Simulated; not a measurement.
AsN sheet (P3m1):

```
As N
1.0
     2.96583    0.00000    0.00000
     1.48292    2.56849    0.00000
     0.00000    0.00000   25.87928
As N
1 1
Direct
  0.66667 0.66667 0.35094
  0.00000 0.00000 0.31421
```

Problem. How large are the leading components of χ(2) far below the gap, by density functional theory with PBE, without spin-orbit coupling?

Solution. By program:

| component | unnamed code, PBE, with local fields (nm·pm/V) |
| --- | --- |
| xxy | 37.4 |
| xxz | 4.0 |
| yyy | 37.4 |
| yyz | 4.0 |
| zzz | 0.6 |

Sizes are given without sign. The space group P3m1 has no centre of inversion. A semilocal gap that is too small makes χ(2) too large.

Cells made by substitution are models, which may or may not match a known phase.

Measured cost of the runs behind these results (PBE, AsN, 2 atoms, k-mesh 10×10×1, cutoff 420 eV), all on 4 threads of Intel Xeon Platinum 8488C (Sapphire Rapids), shared host:

| run | wall time |
| --- | --- |
| cell relaxation | 12 s |
| SCF and bands | 2.5 s |
| dielectric response | 2.4 min |

[Logs are printed without paths, hosts, clocks, repeated set-up lines and the standing remarks that a program may print on its own settings, such as how far it seeks lower states.]
